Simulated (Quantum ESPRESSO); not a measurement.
# Angle-resolved view of the (110) face of CsCl-type AlRu (12-atom slab), part 2 of 5

How far below the vacuum do the levels of the (110) face of CsCl-type AlRu (12-atom slab) lie, and where along the normal do they sit?

Quantum ESPRESSO 7.5; DFT, PBEsol, plane waves, ultrasoft GBRV pseudopotentials, scalar-relativistic.

So far: The structure; Relaxing the atoms.

**3. Self-consistent run**

The self-consistent run comes first.

Contents of scf.in:

```
&control
  calculation = 'scf'
  prefix = 'pes'
  outdir = './tmp'
  pseudo_dir = './pp'
  tprnfor = .true.
/
&system
  ibrav = 0
  nat = 12
  ntyp = 2
  ecutwfc = 40.0
  ecutrho = 200.0
  occupations = 'smearing'
  nbnd = 68
  smearing = 'fd'
  degauss = 0.00367
/
&electrons
  conv_thr = 7.2e-08
  mixing_beta = 0.3
  electron_maxstep = 120
  mixing_mode = 'local-TF'
/
ATOMIC_SPECIES
Al 26.9815 al_pbesol_v1.uspp.F.UPF
Ru 101.0700 ru_pbesol_v1.2.uspp.F.UPF
CELL_PARAMETERS angstrom
 2.991600160 0.000000000 0.000000000
 0.000000000 4.230762830 0.000000000
 0.000000000 0.000000000 26.576906120
ATOMIC_POSITIONS crystal
Al 1.000000000 0.000000000 0.697113980
Ru 0.500000000 0.500000000 0.696257730
Al 1.000000000 0.500000000 0.618346020
Ru 0.500000000 0.000000000 0.618051630
Al 1.000000000 0.000000000 0.539797350
Ru 0.500000000 0.500000000 0.539797350
Al 1.000000000 0.500000000 0.460202650
Ru 0.500000000 0.000000000 0.460202650
Al 1.000000000 0.000000000 0.381653980
Ru 0.500000000 0.500000000 0.381948370
Al 1.000000000 0.500000000 0.302886020
Ru 0.500000000 0.000000000 0.303742270
K_POINTS automatic
12 10 1 0 0 0
```

On the command line:

```console
$ OMP_NUM_THREADS=1 mpirun -n 4 pw.x -nk 4 -in scf.in > scf.out
```

Output:

```text
[banner, memory and clock lines left out]
Program PWSCF v.7.5 starts

          URL

     Message from routine setup:
     using ibrav=0 with symmetry is DISCOURAGED, use correct ibrav instead

     G-vector sticks info

     bravais-lattice index     =            0
     lattice parameter (alat)  =       5.6533  a.u.
     unit-cell volume          =    2269.9864 (a.u.)^3
     number of atoms/cell      =           12
     number of atomic types    =            2
     number of electrons       =       114.00
     number of Kohn-Sham states=           68
     kinetic-energy cutoff     =      40.0000  Ry
     charge density cutoff     =     200.0000  Ry
     scf convergence threshold =      7.2E-08
     mixing beta               =       0.3000
     number of iterations used =            8  local-TF  mixing
     Exchange-correlation= SLA  PW   PSX  PSC
                           (   1   4  10   8   0   0   0)

     celldm(1)=   5.653305  celldm(2)=   0.000000  celldm(3)=   0.000000
     celldm(4)=   0.000000  celldm(5)=   0.000000  celldm(6)=   0.000000

     crystal axes: (cart. coord. in units of alat)
               a(1) = (   1.000000   0.000000   0.000000 )
               a(2) = (   0.000000   1.414214   0.000000 )
               a(3) = (   0.000000   0.000000   8.883843 )

     reciprocal axes: (cart. coord. in units 2 pi/alat)
               b(1) = (  1.000000  0.000000  0.000000 )
               b(2) = (  0.000000  0.707107  0.000000 )
               b(3) = (  0.000000  0.000000  0.112564 )

     PseudoPot. # 1 for Al read from file:
     ./pp/al_pbesol_v1.uspp.F.UPF
     Pseudo is Ultrasoft + core correction, Zval =  3.0
     Generated by new atomic code, or converted to UPF format
     Using radial grid of  893 points,  3 beta functions with:
                l(1) =   0
                l(2) =   1
                l(3) =   2
     Q(r) pseudized with  8 coefficients,  rinner =    0.900   0.900   0.900
                                                       0.900   0.900

     PseudoPot. # 2 for Ru read from file:
     ./pp/ru_pbesol_v1.2.uspp.F.UPF
     Pseudo is Ultrasoft + core correction, Zval = 16.0
     Generated by new atomic code, or converted to UPF format
     Using radial grid of  967 points,  6 beta functions with:
                l(1) =   0
                l(2) =   0
                l(3) =   1
                l(4) =   1
                l(5) =   2
                l(6) =   2
     Q(r) pseudized with  8 coefficients,  rinner =    1.300   1.300   1.300
                                                       1.300   1.300

     atomic species   valence    mass     pseudopotential
     Al                3.00    26.98150     Al( 1.00)
     Ru               16.00   101.07000     Ru( 1.00)

      8 Sym. Ops., with inversion, found ( 4 have fractional translation)

   Cartesian axes

     site n.     atom                  positions (alat units)
         1        Al     tau(   1) = (   1.0000000   0.0000000   6.1930511  )
         2        Ru     tau(   2) = (   0.5000000   0.7071070   6.1854444  )
         3        Al     tau(   3) = (   1.0000000   0.7071070   5.4932890  )
         4        Ru     tau(   4) = (   0.5000000   0.0000000   5.4906736  )
         5        Al     tau(   5) = (   1.0000000   0.0000000   4.7954749  )
         6        Ru     tau(   6) = (   0.5000000   0.7071070   4.7954749  )
         7        Al     tau(   7) = (   1.0000000   0.7071070   4.0883681  )
         8        Ru     tau(   8) = (   0.5000000   0.0000000   4.0883681  )
         9        Al     tau(   9) = (   1.0000000   0.0000000   3.3905540  )
        10        Ru     tau(  10) = (   0.5000000   0.7071070   3.3931694  )
        11        Al     tau(  11) = (   1.0000000   0.7071070   2.6907918  )
        12        Ru     tau(  12) = (   0.5000000   0.0000000   2.6983986  )

     number of k points=    42  Fermi-Dirac smearing, width (Ry)=  0.0037
                       cart. coord. in units 2pi/alat
        k(    1) = (   0.0000000   0.0000000   0.0000000), wk =   0.0166667
        k(    2) = (   0.0000000   0.0707107   0.0000000), wk =   0.0333333
        k(    3) = (   0.0000000   0.1414213   0.0000000), wk =   0.0333333
        k(    4) = (   0.0000000   0.2121320   0.0000000), wk =   0.0333333
        k(    5) = (   0.0000000   0.2828426   0.0000000), wk =   0.0333333
        k(    6) = (   0.0000000  -0.3535533   0.0000000), wk =   0.0166667
        k(    7) = (   0.0833333   0.0000000   0.0000000), wk =   0.0333333
        k(    8) = (   0.0833333   0.0707107   0.0000000), wk =   0.0666667
        k(    9) = (   0.0833333   0.1414213   0.0000000), wk =   0.0666667
        k(   10) = (   0.0833333   0.2121320   0.0000000), wk =   0.0666667
        k(   11) = (   0.0833333   0.2828426   0.0000000), wk =   0.0666667
        k(   12) = (   0.0833333  -0.3535533   0.0000000), wk =   0.0333333
        k(   13) = (   0.1666667   0.0000000   0.0000000), wk =   0.0333333
        k(   14) = (   0.1666667   0.0707107   0.0000000), wk =   0.0666667
        k(   15) = (   0.1666667   0.1414213   0.0000000), wk =   0.0666667
        k(   16) = (   0.1666667   0.2121320   0.0000000), wk =   0.0666667
[...]
k(   35) = (   0.4166667   0.2828426   0.0000000), wk =   0.0666667
        k(   36) = (   0.4166667  -0.3535533   0.0000000), wk =   0.0333333
        k(   37) = (  -0.5000000   0.0000000   0.0000000), wk =   0.0166667
        k(   38) = (  -0.5000000   0.0707107   0.0000000), wk =   0.0333333
        k(   39) = (  -0.5000000   0.1414213   0.0000000), wk =   0.0333333
        k(   40) = (  -0.5000000   0.2121320   0.0000000), wk =   0.0333333
        k(   41) = (  -0.5000000   0.2828426   0.0000000), wk =   0.0333333
        k(   42) = (  -0.5000000  -0.3535533   0.0000000), wk =   0.0166667

     Dense  grid:   108241 G-vectors     FFT dimensions: (  25,  36, 240)

     Smooth grid:    77573 G-vectors     FFT dimensions: (  24,  36, 216)

     Initial potential from superposition of free atoms

     starting charge     107.9858, renormalised to     114.0000

     negative rho (up, down):  4.488E-01 0.000E+00
     Starting wfcs are  102 randomized atomic wfcs

     per-process dynamical memory:   220.1 Mb

     Self-consistent Calculation

     iteration #  1     ecut=    40.00 Ry     beta= 0.30
     Davidson diagonalization with overlap
     ethr =  1.00E-02,  avg # of iterations =  2.0

     negative rho (up, down):  4.305E-01 0.000E+00

     total energy              =   -1206.67961733 Ry
     estimated scf accuracy    <      14.47886461 Ry

[...]
iteration # 18     ecut=    40.00 Ry     beta= 0.30
     Davidson diagonalization with overlap
     ethr =  1.18E-10,  avg # of iterations =  2.6

     negative rho (up, down):  4.375E-01 0.000E+00

     End of self-consistent calculation

          k = 0.0000 0.0000 0.0000 (  9651 PWs)   bands (ev):

   -66.5429 -66.5423 -66.5038 -66.4888 -66.4001 -66.4001 -36.6815 -36.6757
   -36.6589 -36.6511 -36.5856 -36.5807 -36.5201 -36.5116 -36.5084 -36.5078
   -36.4605 -36.4524 -36.4502 -36.4429 -36.4042 -36.4037 -36.4001 -36.4001
    -4.2932  -3.6590  -2.6432  -1.5327  -0.7882  -0.7555   1.5070   1.6928
     1.6969   1.7163   1.8183   1.9488   2.2144   2.2358   2.4125   2.9407
     3.5082   3.7035   3.7175   4.0145   4.0739   4.1039   4.1810   4.2798
     4.2875   4.4620   4.4640   4.6363   4.8532   4.8565   4.9604   5.2266
     5.2370   5.3082   5.3495   5.3812   5.3919   5.4084   7.1962   8.0698
     9.0320   9.6464   9.8138  10.1149

          k = 0.0000 0.0707 0.0000 (  9664 PWs)   bands (ev):

   -66.5426 -66.5421 -66.5036 -66.4893 -66.4001 -66.4001 -36.6828 -36.6803
   -36.6578 -36.6539 -36.5845 -36.5815 -36.5165 -36.5125 -36.5081 -36.5075
   -36.4603 -36.4506 -36.4501 -36.4434 -36.4038 -36.4036 -36.4002 -36.4002
    -4.1983  -3.5674  -2.5555  -1.4452  -0.7165  -0.7101   1.3504   1.5491
     1.7139   1.7267   1.7335   1.8793   2.0855   2.2338   2.4968   2.9381
     3.4580   3.7053   3.7355   3.9620   4.0259   4.0309   4.1745   4.2145
     4.2348   4.3809   4.4877   4.6207   4.8005   4.8540   5.0004   5.1817
     5.1887   5.2961   5.4087   5.4102   5.4260   5.4407   7.1975   7.8597
     8.5692   9.3964   9.7232   9.9026

          k = 0.0000 0.1414 0.0000 (  9696 PWs)   bands (ev):

[...]
7.9748   8.5945   9.6680   9.9935

          k = 0.0000 0.2121 0.0000 (  9748 PWs)   bands (ev):

[...]
7.7440   8.0773   9.0603  10.1501

          k = 0.0000 0.2828 0.0000 (  9750 PWs)   bands (ev):

[...]
7.8902   8.1388   8.5562   9.3982

          k = 0.0000-0.3536 0.0000 (  9740 PWs)   bands (ev):

[...]
8.1476   8.1476   8.7177   8.7177

          k = 0.0833 0.0000 0.0000 (  9663 PWs)   bands (ev):

[...]
9.3090   9.7609   9.9137  10.3722

          k = 0.0833 0.0707 0.0000 (  9678 PWs)   bands (ev):

[...]
8.7854   9.5968   9.8395  10.0081

          k = 0.0833 0.1414 0.0000 (  9709 PWs)   bands (ev):

[...]
8.1096   8.7543   9.8313  10.1155

          k = 0.0833 0.2121 0.0000 (  9730 PWs)   bands (ev):

[...]
7.8732   8.1824   9.2063  10.3467

          k = 0.0833 0.2828 0.0000 (  9746 PWs)   bands (ev):

[...]
7.9582   8.3378   8.6865   9.6109

          k = 0.0833-0.3536 0.0000 (  9738 PWs)   bands (ev):

[...]
8.2493   8.2493   8.9373   8.9373

          k = 0.1667 0.0000 0.0000 (  9655 PWs)   bands (ev):

[...]
9.6945  10.0028  10.1001  10.1867

          k = 0.1667 0.0707 0.0000 (  9699 PWs)   bands (ev):

[...]
9.2893   9.8168   9.9600  10.1845

          k = 0.1667 0.1414 0.0000 (  9712 PWs)   bands (ev):

[...]
8.4223   9.0828   9.9371  10.4341

          k = 0.1667 0.2121 0.0000 (  9711 PWs)   bands (ev):

[...]
8.2903   8.4059   9.4967  10.7162

          k = 0.1667 0.2828 0.0000 (  9704 PWs)   bands (ev):

[...]
k = 0.1667-0.3536 0.0000 (  9686 PWs)   bands (ev):

[...]
k = 0.2500 0.0000 0.0000 (  9699 PWs)   bands (ev):

[...]
k = 0.2500-0.3536 0.0000 (  9718 PWs)   bands (ev):

[...]
k = 0.3333 0.1414 0.0000 (  9656 PWs)   bands (ev):

[...]
k = 0.3333 0.2121 0.0000 (  9682 PWs)   bands (ev):

[...]
k = 0.3333 0.2828 0.0000 (  9703 PWs)   bands (ev):

[...]
k = 0.3333-0.3536 0.0000 (  9706 PWs)   bands (ev):

[...]
k = 0.4167 0.0000 0.0000 (  9698 PWs)   bands (ev):

[...]
k = 0.4167 0.0707 0.0000 (  9681 PWs)   bands (ev):

[...]
k = 0.4167 0.1414 0.0000 (  9680 PWs)   bands (ev):

[...]
k = 0.4167 0.2121 0.0000 (  9681 PWs)   bands (ev):

[...]
k = 0.4167 0.2828 0.0000 (  9699 PWs)   bands (ev):

[...]
7.8287   8.2267   9.1208   9.1467

          k = 0.4167-0.3536 0.0000 (  9688 PWs)   bands (ev):

[...]
8.0432   8.0432   9.0010   9.0010

          k =-0.5000 0.0000 0.0000 (  9660 PWs)   bands (ev):

[...]
8.2472   8.7146   9.0054   9.5378

          k =-0.5000 0.0707 0.0000 (  9678 PWs)   bands (ev):

[...]
8.3414   8.5793   8.8329   9.6819

          k =-0.5000 0.1414 0.0000 (  9690 PWs)   bands (ev):

[...]
7.9453   8.2047   8.8860   9.6432

          k =-0.5000 0.2121 0.0000 (  9714 PWs)   bands (ev):

[...]
7.4518   7.7749   9.2204   9.3579

          k =-0.5000 0.2828 0.0000 (  9712 PWs)   bands (ev):

[...]
7.4736   7.6089   8.9522   8.9601

          k =-0.5000-0.3536 0.0000 (  9688 PWs)   bands (ev):

   -66.5246 -66.5246 -66.4825 -66.4825 -66.3853 -66.3853 -36.7093 -36.7093
   -36.6772 -36.6772 -36.6569 -36.6569 -36.6432 -36.6432 -36.5981 -36.5981
   -36.5602 -36.5602 -36.4840 -36.4840 -36.4248 -36.4248 -36.3798 -36.3798
    -0.7621  -0.7621  -0.5050  -0.5050   0.0217   0.0217   1.4650   1.4650
     1.9351   1.9351   2.1262   2.1262   2.4844   2.4844   2.8506   2.8506
     3.2497   3.2497   3.6125   3.6125   3.8023   3.8023   3.8208   3.8208
     4.4347   4.4347   4.5703   4.5703   4.5972   4.5972   4.9240   4.9240
     5.4272   5.4272   5.9352   5.9352   6.5546   6.5546   7.0945   7.0945
     7.5248   7.5248   8.7789   8.7789

     the Fermi energy is     5.2690 ev

!    total energy              =   -1205.72016244 Ry
     estimated scf accuracy    <       0.00000004 Ry
     smearing contrib. (-TS)   =      -0.00664443 Ry
     internal energy E=F+TS    =   -1205.71351801 Ry

     The total energy is F=E-TS. E is the sum of the following terms:
     one-electron contribution =   -8975.80861605 Ry
     hartree contribution      =    4505.62340368 Ry
     xc contribution           =    -180.89523752 Ry
     ewald contribution        =    3445.36693188 Ry

     convergence has been achieved in  18 iterations

     negative rho (up, down):  4.375E-01 0.000E+00

     Forces acting on atoms (cartesian axes, Ry/au):

     atom    1 type  1   force =     0.00000000    0.00000000   -0.00136574
     atom    2 type  2   force =     0.00000000    0.00000000   -0.00012982
     atom    3 type  1   force =     0.00000000    0.00000000   -0.00053455
     atom    4 type  2   force =     0.00000000    0.00000000    0.00196117
     atom    5 type  1   force =     0.00000000    0.00000000   -0.00337831
     atom    6 type  2   force =     0.00000000    0.00000000   -0.00451457
     atom    7 type  1   force =     0.00000000    0.00000000    0.00337831
     atom    8 type  2   force =     0.00000000    0.00000000    0.00451457
     atom    9 type  1   force =     0.00000000    0.00000000    0.00053455
     atom   10 type  2   force =     0.00000000    0.00000000   -0.00196117
     atom   11 type  1   force =     0.00000000    0.00000000    0.00136574
     atom   12 type  2   force =     0.00000000    0.00000000    0.00012982

     Total force =     0.008696     Total SCF correction =     0.001080
     SCF correction compared to forces is large: reduce conv_thr to get better values

     XML data file, charge density, pseudopotentials, collected wavefunctions

                                        0.00s GPU  (     851 calls)
```

Run time: 5.3 min. Hardware: 4 MPI ranks of Arm Neoverse V1, shared host.

Numbers from this step:

```yaml
free_energy: -16404.6585 eV
fermi_energy: 5.269 eV
```

**4. Planar potential and vacuum level**

pp.x writes the bare plus Hartree potential and average.x takes its planar mean, whose flat part in the vacuum is the vacuum level.

Contents of pp.in:

```
&inputpp
  prefix = 'pes'
  outdir = './tmp'
  filplot = 'v.dat'
  plot_num = 11
/
```

Contents of average.in:

```
1
v.dat
1.0
400
3
3.779
```

On the command line:

```console
$ OMP_NUM_THREADS=1 pp.x -in pp.in > pp.out
$ OMP_NUM_THREADS=1 average.x < average.in > average.out
```

Output:

```text
[banner, memory and clock lines left out]
Program POST-PROC v.7.5 starts

          URL

     ./tmp/pes.save/

     IMPORTANT: XC functional enforced from input :
     Exchange-correlation= PBESOL
                           (   1   4  10   8   0   0   0)
     Any further DFT definition will be discarded
     Please, verify this is what you really want

     G-vector sticks info

     negative rho (up, down):  4.375E-01 0.000E+00

     Calling punch_plot, plot_num =  11
     Writing data to file  v.dat
     Message from routine chdens:
     namelist plot not found or invalid, exiting
```

The job ended after 2.1 s (1 MPI rank).

This step gave:

```
work function, upper face : 4.796 eV
work function, lower face : 4.796 eV
```

The planar mean, electrostatic potential oscillates, so the rows of the table below give means over windows of 2.09 Å about each position, cut where the curve ends. Its maxima inside the range that stand out by 2 % of the span (Å: eV): 9.1: -1.53, 11.2: -1.56, 13.3: -1.31, 15.4: -1.56, 17.5: -1.53. Its minima: 8.0: -31.1, 10.2: -31.2, 12.2: -31.2, 14.4: -31.2, 16.4: -31.2, 18.5: -31.1.

From the Fermi level. The planar mean, electrostatic potential by z; means over each step:

z (Å), planar mean, electrostatic potential (eV) and a bar from the least value:
```
     1.04        4.8 ##############################
     3.13        4.8 ##############################
     5.22        4.7 ##############################
     7.31       -9.5 #######
     9.40      -13.8 
    11.49      -13.8 
    13.58      -13.4 #
    15.67      -13.8 
    17.77      -13.8 
    19.85       -0.4 ######################
    21.95        4.8 ##############################
    24.03        4.8 ##############################
    26.12        4.8 ##############################
```

[end of part 2 of 5]

[Logs are printed without paths, hosts, clocks, repeated set-up lines and the standing remarks that a program may print on its own settings, such as how far it seeks lower states.]

[Hosts, paths, dates, database ids (printed as entryN), source tags and the programs' standing remarks are cut or masked in the printed files.]

[Maps of the electrostatic potential energy from the unnamed code leave out the sawtooth potential of an applied field or a dipole correction, so their vacuum need not be flat; work functions include it.]
